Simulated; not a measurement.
# Muon sites in CdF2

Wanted: stable muon positions in CdF2, their energies and their couplings to electrons and nuclei. The muon is a hydrogen atom in the runs.

Method: DFT, PBE, plane-wave PAW, PAW set soft_2, spin-polarised where the cell is neutral, scalar-relativistic.

## 1. Starting point

The cell holds 25 atoms: 8 Cd, 16 F and 1 H. Its edges and angles: a = 7.620 Å, b = 7.620 Å, c = 7.620 Å, α = 60.0°, β = 120.0°, γ = 90.0°. It derives from CdF2. Nearest the centre at fractional (0.227, 0.222, 0.009): H25 at 0.00 Å, F19 at 2.14 Å, F12 at 2.17 Å, F13 at 2.20 Å, F17 at 2.23 Å, Cd7 at 2.42 Å, F9 at 2.46 Å, F21 at 2.49 Å. The cell carries charge +1.

## 2. Start at (0.227, 0.222, 0.009), cell charge +1

The muon is put into a void, 2.14 Å from the nearest atom. The cell has one electron fewer, as for a bare positive muon.

The input, input.yaml:

```yaml
crystal:
  lattice:
    - [0.0, -5.388, 5.388]
    - [0.0, -5.388, -5.388]
    - [5.388, 0.0, -5.388]
  atoms:
    - { symbol: Cd, position: [0.0, 0.5, 0.5] }
    - { symbol: Cd, position: [0.5, 0.5, 0.5] }
    - { symbol: Cd, position: [0.0, 0.5, 0.0] }
    - { symbol: Cd, position: [0.0, 0.0, 0.5] }
    - { symbol: Cd, position: [0.5, 0.5, 0.0] }
    - { symbol: Cd, position: [0.5, 0.0, 0.5] }
    - { symbol: Cd, position: [0.0, 0.0, 0.0] }
    - { symbol: Cd, position: [0.5, 0.0, 0.0] }
    - { symbol: F, position: [0.375, 0.375, 0.25] }
    - { symbol: F, position: [0.875, 0.375, 0.25] }
    - { symbol: F, position: [0.375, 0.375, 0.75] }
    - { symbol: F, position: [0.375, 0.875, 0.25] }
    - { symbol: F, position: [0.875, 0.375, 0.75] }
    - { symbol: F, position: [0.875, 0.875, 0.25] }
    - { symbol: F, position: [0.375, 0.875, 0.75] }
    - { symbol: F, position: [0.875, 0.875, 0.75] }
    - { symbol: F, position: [0.125, 0.125, 0.75] }
    - { symbol: F, position: [0.625, 0.125, 0.75] }
    - { symbol: F, position: [0.125, 0.125, 0.25] }
    - { symbol: F, position: [0.125, 0.625, 0.75] }
    - { symbol: F, position: [0.625, 0.125, 0.25] }
    - { symbol: F, position: [0.625, 0.625, 0.75] }
    - { symbol: F, position: [0.125, 0.625, 0.25] }
    - { symbol: F, position: [0.625, 0.625, 0.25] }
    - { symbol: H, position: [0.22727, 0.2217, 0.00928] }
total_charge: 1
kpoints:
  mp_grid: { grid: [2, 2, 2] }
scf:
  lower_state_search: "off"
  occupations: { method: fermi_dirac, width: 0.02 }
hamiltonian:
  xc: pbe
output:
  efg: { contact_densities: true }
  forces: true
# [... lines on directions and stored grids left out ...]
relax:
  f_tol: 0.03
  max_steps: 35
```

The run is started by

```bash
$ dft run input.yaml --threads 2 --pin off --max-ram 5120MiB --backend cpu --events-out ev --progress --plain --runs-dir out
```

Numbers of over 12 decimals in the logs are rounded to 6 here.

The log of the run:

```text
Cd: output.efg is read without spin–orbit coupling, which moves field gradients at and beside such atoms by some per cent and up to a factor of two; PAW files take it under magnetization.noncollinear and magnetization.spin_orbit
Engine: dft, aarch64-unknown-linux-gnu
Pseudopotentials: kind: paw
Pseudopotential: Cd, paw, valence charge 20, recommended cutoff 420 eV (normal), Cd.paw
Pseudopotential: F, paw, valence charge 7, recommended cutoff 420 eV (normal), F.paw
Pseudopotential: H, paw, valence charge 1, recommended cutoff 420 eV (normal), H.paw
Functional definition: PBE
  parameter kappa = 0.804
  parameter beta = 0.066725
  exchange = pbe_x(kappa = kappa, mu = beta*pi^2/3)
  correlation = pbe_c(beta = beta)
Crystal: 25 atoms, lattice volume = 312.833 Å³
Basis set: ecut = 420 eV, 6183 PW (Γ), exchange–correlation on 108×108×108 points (8 copies of the dense FFT grid, shifted against one another)
Bands: 164, of which v1, the nominal top of the filled ones, is band 136 counted from 1 (135 counted from 0)
Symmetry: 1 space group operations
Space group: P1 (ITA 1), of the structure as read, at distance tolerance 6.8e-5 Å
k-points: 8
Non-local potential: Cd, projectors of the file, l = 0: 3, l = 1: 2, l = 2: 2, l = 3: 1
Non-local potential: F, projectors of the file, l = 0: 2, l = 1: 2, l = 2: 1
Non-local potential: H, projectors of the file, l = 0: 2, l = 1: 1
PAW form: soft (Blöchl's): semilocal exchange-correlation on the pseudo side does not see the compensation charge
PAW one-centre angular grid: Cd, 590 points (default); XC on 64 Gauss nodes
PAW one-centre angular grid: F, 110 points (default); XC on 64 Gauss nodes
PAW one-centre angular grid: H, 110 points (default); XC on 64 Gauss nodes
Initial density: superposition of atomic densities (neutral atoms scaled as one to the charged cell's electrons: chi_scale 0, normalization atom), corrected by the library's trained network
Initial wavefunctions: pseudopotential atomic-orbital guess
Functional: x = pbe(κ = 0.804, μ = 0.219515), c = pbe(β = 0.066725)
SCF iter   1: F=—  HF=-78999.451788 eV  |F-HF|=—  |Δ(HF+E_count)|=         —  Δρ=3.05e-2  dr2=4.60e0  ethr=1.77e-3  ⟨swp⟩=5.0  Hψ=4230  notcnv=0  defer=64
preconditioner: auto → Resta (q_TF=auto, 2.665 Å⁻¹)  ε∞=4.6  [insulator: Δε(μ)=2.314 eV  Ē_g=16.051 eV  σ=0.020 eV  W_gap=1.00  n_scr=112 (ndim 8)  ℏωp=30.3 eV  f_vac=0.110  D(μ)=0.00/eV (n_scr^D=0)  ε∞_Penn≈4.6]
SCF iter   2: F=—  HF=-78998.177967 eV  |F-HF|=—  |Δ(HF+E_count)|=    1.27e0  Δρ=1.27e-2  dr2=1.05e0  ethr=1.69e-3  ⟨swp⟩=2.0  Hψ=1584  notcnv=0  defer=152
SCF iter   3: F=—  HF=-78997.872047 eV  |F-HF|=—  |Δ(HF+E_count)|=   3.06e-1  Δρ=4.65e-3  dr2=3.98e-2  ethr=3.85e-4  ⟨swp⟩=3.0  Hψ=1986  notcnv=0  defer=152
[...]
Fermi energy:    8.079230 eV
[...]
--- Forces (eV/Å), atoms counted from 1 ---
  atom   1  Cd    -0.00124485    -0.00153415     0.00037179
  atom   2  Cd     0.00029702     0.00092325     0.00096920
  atom   3  Cd    -0.00130851    -0.00175104    -0.00136573
  atom   4  Cd     0.00125488     0.00132347    -0.00118394
  atom   5  Cd    -0.00148211    -0.00061351    -0.00000055
  atom   6  Cd     0.00259490    -0.00639313     0.00009235
  atom   7  Cd    -0.00684505     0.00063903     0.00007855
  atom   8  Cd    -0.00121484    -0.00152972     0.00123021
[...]
atom  22  F     -0.00095681    -0.00140207    -0.00071410
  atom  23  F     -0.00189752    -0.00064400    -0.00138768
  atom  24  F      0.00074567     0.00075838    -0.00102335
  atom  25  H      0.01035583     0.01046450     0.00016479
  max |Σ_I F_I| component: 4.43e-4 eV/Å
--- PAW observables at the nuclei: V_zz in 10²¹ V/m², potentials from the cell's mean, atoms counted from 1 ---
[...]
atom  24  F  V_zz =    -1.583238   η = 0.6957   by run symmetry: allowed
            electrostatic potential = -740.602405 V   contact ρ = 3128.227786 e/Å³
  atom  25  H  V_zz =    +0.816019   η = 0.8227   by run symmetry: allowed
            electrostatic potential = -38.789120 V   contact ρ = 2.223414 e/Å³
--- Band table (eV; the first three rows and the last of 8) ---
  k-point 0: bands = [... 132 lower, 6.4545, 6.4593, 6.4860, 6.5555, 9.5653, 13.5252, 13.6342, 13.6952, ... 24 higher]
  k-point 1: bands = [... 132 lower, 6.2935, 6.3329, 6.5471, 6.5564, 11.7357, 11.7583, 13.1302, 13.1320, ... 24 higher]
  k-point 2: bands = [... 132 lower, 6.3024, 6.3466, 6.3731, 6.4420, 11.3945, 11.4420, 13.6963, 13.8402, ... 24 higher]
  k-point 7: bands = [... 132 lower, 6.3012, 6.3055, 6.4193, 6.5703, 11.6887, 11.8552, 13.0870, 13.2030, ... 24 higher]
--- Relaxed structure (12 steps of the walk, 12 accepted, 0 SCFs on fresh bases) ---
  F+E_penalty+E_count = -79001.45662407 eV   max|allowed force component| = 1.045e-2 eV/Å
  atoms:
    - { symbol: Cd, position: [-0.00279711, 0.508496, 0.488712] }
    - { symbol: Cd, position: [0.494989, 0.511762, 0.491617] }
    - { symbol: Cd, position: [0.00336704, 0.505680, -0.010739] }
    - { symbol: Cd, position: [0.00336187, 0.0033684, 0.491620] }
    - { symbol: Cd, position: [0.501149, 0.508532, -0.00738573] }
    - { symbol: Cd, position: [0.533357, 0.00823984, 0.524886] }
    - { symbol: Cd, position: [-0.034829, 0.00813926, -0.043200] }
    - { symbol: Cd, position: [0.494890, 0.014074, -0.010662] }
    - { symbol: F, position: [0.376048, 0.377428, 0.246990] }
    - { symbol: F, position: [0.882526, 0.375553, 0.240336] }
    - { symbol: F, position: [0.371522, 0.386111, 0.740689] }
    - { symbol: F, position: [0.353793, 0.905168, 0.239467] }
    - { symbol: F, position: [0.873878, 0.377406, 0.744828] }
    - { symbol: F, position: [0.874662, 0.888252, 0.234849] }
    - { symbol: F, position: [0.375221, 0.888305, 0.735341] }
    - { symbol: F, position: [0.884569, 0.873037, 0.740686] }
[...]
- { symbol: F, position: [0.624796, 0.128573, 0.246959] }
    - { symbol: F, position: [0.624255, 0.639382, 0.735506] }
    - { symbol: F, position: [0.123510, 0.639375, 0.234728] }
    - { symbol: F, position: [0.614969, 0.643158, 0.240173] }
    - { symbol: H, position: [0.248005, 0.012306, 0.238001] }
[key lines of the parts left out:]
SCF converged after 3 iterations
Free energy (F): -79001.456624 eV
```

The job ended after 2.5 min (2 threads of Arm Neoverse V2, shared host; peak memory 0.98 GiB).

Relaxation path:

| step | energy less that of the first step (eV) | largest force component (eV/Å) |
| --- | --- | --- |
| 1 | 0.0000 | 1.0998 |
| 2 | -0.5854 | 1.0730 |
| 3 | -0.9795 | 1.1102 |
| 4 | -1.4478 | 1.5865 |
| 5 | -2.1581 | 2.4028 |
| 6 | -2.8320 | 0.9924 |
| 7 | -3.1600 | 0.8563 |
| 8 | -3.3481 | 0.4939 |
| 9 | -3.4925 | 0.3068 |
| 10 | -3.5711 | 0.1247 |
| 11 | -3.5877 | 0.0105 |
| 12 | -3.5877 | 0.0104 |

The atoms that moved most (Å):

| atom | dx | dy | dz | length |
| --- | --- | --- | --- | --- |
| H25 | 1.232 | 1.016 | 0.008 | 1.598 |
| Cd7 | -0.233 | 0.144 | 0.001 | 0.274 |
| Cd6 | 0.134 | -0.224 | 0.001 | 0.261 |
| F12 | -0.057 | -0.048 | -0.220 | 0.232 |
| F19 | -0.058 | -0.048 | 0.199 | 0.213 |
| F16 | -0.050 | -0.041 | 0.112 | 0.130 |
| F18 | -0.050 | -0.040 | -0.111 | 0.128 |
| F24 | -0.053 | -0.044 | -0.099 | 0.120 |

The relaxed structure:

```
Cd F H
1.0
     0.00000   -5.38800    5.38800
     0.00000   -5.38800   -5.38800
     5.38800    0.00000   -5.38800
Cd F H
8 16 1
Direct
  0.99720 0.50850 0.48871
  0.49499 0.51176 0.49162
  0.00337 0.50568 0.98926
  0.00336 0.00337 0.49162
  0.50115 0.50853 0.99261
  0.53336 0.00824 0.52489
  0.96517 0.00814 0.95680
  0.49489 0.01407 0.98934
  0.37605 0.37743 0.24699
  0.88253 0.37555 0.24034
  0.37152 0.38611 0.74069
  0.35379 0.90517 0.23947
  0.87388 0.37741 0.74483
  0.87466 0.88825 0.23485
  0.37522 0.88830 0.73534
  0.88457 0.87304 0.74069
  0.12280 0.12851 0.74506
  0.61384 0.14365 0.74081
  0.14257 0.11642 0.23926
  0.12682 0.63076 0.74076
  0.62480 0.12857 0.24696
  0.62425 0.63938 0.73551
  0.12351 0.63938 0.23473
  0.61497 0.64316 0.24017
  0.24800 0.01231 0.23800
```

Nearest to the muon at the end: F 1.14 Å, F 1.14 Å, Cd 2.16 Å, Cd 2.16 Å, F 2.97 Å, F 2.97 Å. The second moment of the nuclear dipoles gives a zero-field width Δ of 1.549 μs⁻¹; so close to fluorine the signal oscillates rather than decays.

With ¹⁹F at 1.14 Å and ¹⁹F at 1.14 Å as the nearest spin-1/2 nuclei, the zero-field signal is simulated from their dipoles alone.

Zero field, powder, muon with the nuclei of the cluster table alone, static positions. The muon polarisation, P(t) by time:

| time (μs) | muon polarisation, P(t) |
| --- | --- |
| 0.0 | 1.000 |
| 0.5 | 0.538 |
| 1.0 | 0.156 |
| 1.5 | 0.551 |
| 2.0 | 0.677 |
| 2.5 | 0.349 |
| 3.0 | 0.413 |
| 3.5 | 0.515 |
| 4.0 | 0.247 |
| 4.5 | 0.416 |
| 5.0 | 0.896 |
| 5.5 | 0.601 |
| 6.0 | 0.136 |
| 6.5 | 0.554 |
| 7.0 | 0.915 |
| 7.5 | 0.459 |
| 8.0 | 0.229 |
| 8.5 | 0.504 |
| 9.0 | 0.440 |
| 9.5 | 0.335 |
| 10.0 | 0.647 |
| 10.5 | 0.579 |
| 11.0 | 0.167 |
| 11.5 | 0.486 |
| 12.0 | 0.996 |
| 12.5 | 0.591 |
| 13.0 | 0.151 |
| 13.5 | 0.519 |
| 14.0 | 0.704 |
| 14.5 | 0.370 |
| 15.0 | 0.386 |

The relaxation ends 144 meV an atom lower, with a largest force component of 0.010 eV/Å.

## 3. Start at (0.227, 0.222, 0.009), neutral cell

The muon is put into a void, 2.14 Å from the nearest atom. The cell keeps the electron, as for muonium.

input.yaml, as its differences from that of step 2:

```diff
@@ -30,4 +30,5 @@
     - { symbol: F, position: [0.625, 0.625, 0.25] }
-    - { symbol: H, position: [0.22727, 0.2217, 0.00928] }
-total_charge: 1
+    - { symbol: H, position: [0.22727, 0.2217, 0.00928], spin: 0.8 }
+magnetization:
+  spin_polarized: true
 kpoints:
```

The log of the run:

```text
[...]
Crystal: 25 atoms, lattice volume = 312.833 Å³
Basis set: ecut = 420 eV, 6183 PW (Γ), exchange–correlation on 108×108×108 points (8 copies of the dense FFT grid, shifted against one another)
Bands: 165, of which v1, the nominal top of the filled ones, is band 137 counted from 1 (136 counted from 0)
Symmetry: 1 space group operations
[...]
k-points: 8
[...]
Starting moments: Σ|m| = 0.8 μB on 1 of 25 sites
[...]
SCF iter   1: F=—  HF=-79034.463594 eV  |F-HF|=—  |Δ(HF+E_count)|=         —  Δρ=1.11e-1 (↑1.10e-1 ↓1.11e-1)  dr2=1.33e2  dr2_m=1.59e-2  M=0.750 μB ∫|m|=0.849 μB  β_m=0.30  ethr=3.10e-3  ⟨swp⟩=5.1  Hψ=8744  notcnv=0  defer=166
[...]
spin=Collinear: Resta preconditioning applied to the charge; magnetization (m = ρ↑ − ρ↓) channel mixes plain (no charge-response kernel on spin).
[...]
- { symbol: Cd, position: [0.499392, 0.499170, 0.000370678] }
    - { symbol: Cd, position: [0.499407, -0.00143526, 0.500990] }
    - { symbol: Cd, position: [-0.00121173, -0.00143128, 0.000365719] }
    - { symbol: Cd, position: [0.499403, -0.00143474, 0.00036943] }
    - { symbol: F, position: [0.375394, 0.375168, 0.252953] }
    - { symbol: F, position: [0.873665, 0.375178, 0.249492] }
    - { symbol: F, position: [0.375375, 0.375148, 0.747807] }
    - { symbol: F, position: [0.375400, 0.869992, 0.252953] }
    - { symbol: F, position: [0.870203, 0.375178, 0.747761] }
    - { symbol: F, position: [0.873682, 0.873455, 0.249517] }
    - { symbol: F, position: [0.375385, 0.873444, 0.751219] }
    - { symbol: F, position: [0.873666, 0.873439, 0.751236] }
[...]
- { symbol: F, position: [0.627960, 0.122587, 0.252951] }
    - { symbol: F, position: [0.624518, 0.624305, 0.751226] }
    - { symbol: F, position: [0.122813, 0.624310, 0.249516] }
    - { symbol: F, position: [0.624535, 0.624322, 0.249484] }
    - { symbol: H, position: [0.248982, 0.248717, 0.000443456] }
[key lines of the parts left out:]
SCF converged after 6 iterations
Magnetization: 1.0000 μB (137.0000 up, 136.0000 down)
Free energy (F): -78990.368540 eV
Fermi energy:    8.575456 eV
```

It took 1.7 min on 2 threads; peak memory 1.3 GiB.

Relaxation path:

| step | energy less that of the first step (eV) | largest force component (eV/Å) |
| --- | --- | --- |
| 1 | 0.0000 | 0.2650 |
| 2 | -0.0523 | 0.0937 |
| 3 | -0.0573 | 0.0333 |
| 4 | -0.0576 | 0.0012 |

The atoms that moved most (Å):

| atom | dx | dy | dz | length |
| --- | --- | --- | --- | --- |
| H25 | -0.048 | -0.263 | 0.019 | 0.268 |
| F19 | 0.016 | 0.025 | -0.015 | 0.033 |
| F12 | 0.016 | 0.025 | 0.013 | 0.032 |
| F13 | -0.012 | 0.025 | -0.015 | 0.031 |
| F17 | -0.012 | 0.025 | 0.013 | 0.031 |
| F9 | 0.016 | -0.003 | -0.015 | 0.022 |
| F21 | 0.016 | -0.003 | 0.013 | 0.021 |
| F20 | -0.012 | -0.003 | -0.015 | 0.019 |

The relaxed structure:

```xyz
25
Lattice="0.0000 -5.3880 5.3880 0.0000 -5.3880 -5.3880 5.3880 0.0000 -5.3880" Properties=species:S:1:pos:R:3 pbc="T T T"
Cd    2.6927   -2.6830   -5.3888
Cd    2.6960   -5.3770   -2.6948
Cd    0.0020   -2.6831   -2.6981
Cd    2.6960    0.0110   -2.6948
Cd    0.0020   -5.3803   -0.0008
Cd    2.6993   -2.6831   -0.0008
Cd    0.0020    0.0142   -0.0008
Cd    0.0020   -2.6831    2.6965
F     1.3629   -4.0440   -1.3617
F     1.3443   -6.7288    1.3416
F     4.0292   -4.0438   -4.0280
F     1.3629   -6.7102   -4.0278
F     4.0289   -6.7101   -1.3617
F     1.3444   -9.4136   -1.3432
F     4.0476   -6.7287   -6.7311
F     4.0477   -9.4134   -4.0464
F     4.0290   -1.3221   -4.0278
F     4.0477   -4.0254   -1.3432
F     1.3629   -1.3222   -1.3617
F     4.0292   -4.0439   -6.7497
F     1.3629   -4.0439    1.3600
F     4.0476   -6.7287   -4.0465
F     1.3444   -4.0255   -4.0465
F     1.3442   -6.7288   -1.3431
H     0.0024   -2.6816   -0.0010
```

Nearest to the muon at the end: F 2.36 Å, F 2.36 Å, F 2.36 Å, F 2.36 Å, F 2.36 Å, F 2.36 Å. The cell keeps 1.00 μB; muon coupling A_iso 4363 MHz.

## 4. Start at (0.250, 0.500, 0.000), cell charge +1

The muon is put 1.35 Å from its nearest atom, a rough guess at a bonding site. The cell has one electron fewer, as for a bare positive muon.

input.yaml, as its differences from that of step 3:

```diff
@@ -30,5 +30,4 @@
     - { symbol: F, position: [0.625, 0.625, 0.25] }
-    - { symbol: H, position: [0.22727, 0.2217, 0.00928], spin: 0.8 }
-magnetization:
-  spin_polarized: true
+    - { symbol: H, position: [0.25, 0.5, 0.0] }
+total_charge: 1
 kpoints:
@@ -43,3 +42,2 @@
   forces: true
-# [... lines on directions and stored grids left out ...]
 relax:
```

The log of the run:

```text
[...]
Crystal: 25 atoms, lattice volume = 312.833 Å³
Basis set: ecut = 420 eV, 6183 PW (Γ), exchange–correlation on 108×108×108 points (8 copies of the dense FFT grid, shifted against one another)
Bands: 164, of which v1, the nominal top of the filled ones, is band 136 counted from 1 (135 counted from 0)
Symmetry: 8 space group operations
[...]
k-points: 5 of 8
[...]
SCF iter   1: F=—  HF=-79000.209153 eV  |F-HF|=—  |Δ(HF+E_count)|=         —  Δρ=1.88e-2  dr2=9.20e-1  ethr=1.77e-3  ⟨swp⟩=6.0  Hψ=2821  notcnv=0  defer=29
[...]
SCF iter   7: F=-78999.856542 eV  HF=-78999.856534 eV  |F-HF|=8.45e-6  |Δ(HF+E_count)|=   2.52e-5  Δρ=6.76e-5  dr2=9.44e-6  ethr=8.27e-9  ⟨swp⟩=4.0  Hψ=2569  notcnv=0
SCF 1 converged in 7 iterations: F = -78999.856542 eV  dr2 = 9.44e-6
[...]
- { symbol: Cd, position: [0.00423582, -0.00307324, 0.508472] }
    - { symbol: Cd, position: [0.534141, 0.5, -1.5514474294475204e-19] }
    - { symbol: Cd, position: [0.495764, 0.00307324, 0.491528] }
    - { symbol: Cd, position: [-0.00197449, -4.336808689942018e-19, -1.5514474294475204e-19] }
    - { symbol: Cd, position: [0.501974, 0.0, -1.5514474294475204e-19] }
    - { symbol: F, position: [0.355554, 0.394446, 0.211109] }
    - { symbol: F, position: [0.885383, 0.364617, 0.270767] }
    - { symbol: F, position: [0.376285, 0.379862, 0.751151] }
    - { symbol: F, position: [0.372345, 0.877655, 0.244690] }
    - { symbol: F, position: [0.874866, 0.379862, 0.751151] }
    - { symbol: F, position: [0.883783, 0.866217, 0.267566] }
    - { symbol: F, position: [0.376285, 0.868987, 0.751151] }
    - { symbol: F, position: [0.874866, 0.868987, 0.751151] }
[...]
- { symbol: F, position: [0.625134, 0.131013, 0.248849] }
    - { symbol: F, position: [0.614617, 0.635383, 0.729233] }
    - { symbol: F, position: [0.123715, 0.620138, 0.248849] }
    - { symbol: F, position: [0.625134, 0.620138, 0.248849] }
    - { symbol: H, position: [0.250000, 0.5, -1.5514474294475204e-19] }
[key lines of the parts left out:]
SCF converged after 5 iterations
Free energy (F): -79001.456878 eV
Fermi energy:    8.079145 eV
```

Elapsed: 34 s, on 2 threads; peak memory 0.9 GiB; 66 s of CPU time.

The steps of the relaxation:

| step | energy less that of the first step (eV) | largest force component (eV/Å) |
| --- | --- | --- |
| 1 | 0.0000 | 2.4583 |
| 2 | -1.3329 | 1.9590 |
| 3 | -1.2839 | 3.7017 |
| 4 | -1.5865 | 0.3747 |
| 5 | -1.6000 | 0.0335 |
| 6 | -1.6003 | 0.0021 |

Relaxation step 3 was tried and not accepted.

Forces are held to the 8 operations that the run works with; a distortion that breaks them can't arise in this run.

The atoms that moved most (Å):

| atom | dx | dy | dz | length |
| --- | --- | --- | --- | --- |
| Cd3 | 0.000 | 0.184 | -0.184 | 0.260 |
| Cd5 | 0.000 | -0.184 | 0.184 | 0.260 |
| F9 | -0.210 | 0.000 | 0.000 | 0.210 |
| F20 | 0.210 | 0.000 | 0.000 | 0.210 |
| F10 | 0.112 | 0.000 | 0.000 | 0.112 |
| F22 | -0.112 | 0.000 | 0.000 | 0.112 |
| F14 | 0.095 | 0.000 | 0.000 | 0.095 |
| F18 | -0.095 | 0.000 | 0.000 | 0.095 |

Nearest to the muon at the end: F 1.14 Å, F 1.14 Å, Cd 2.17 Å, Cd 2.17 Å, F 2.99 Å, F 2.99 Å. The second moment of the nuclear dipoles gives a zero-field width Δ of 1.550 μs⁻¹; so close to fluorine the signal oscillates rather than decays.

(Part 1 of 2 ends here.)

[Logs are printed without paths, hosts, clocks, repeated set-up lines and the standing remarks that a program may print on its own settings, such as how far it seeks lower states.]

[Hosts, paths, dates, database ids (printed as entryN), source tags and the programs' standing remarks are cut or masked in the printed files.]
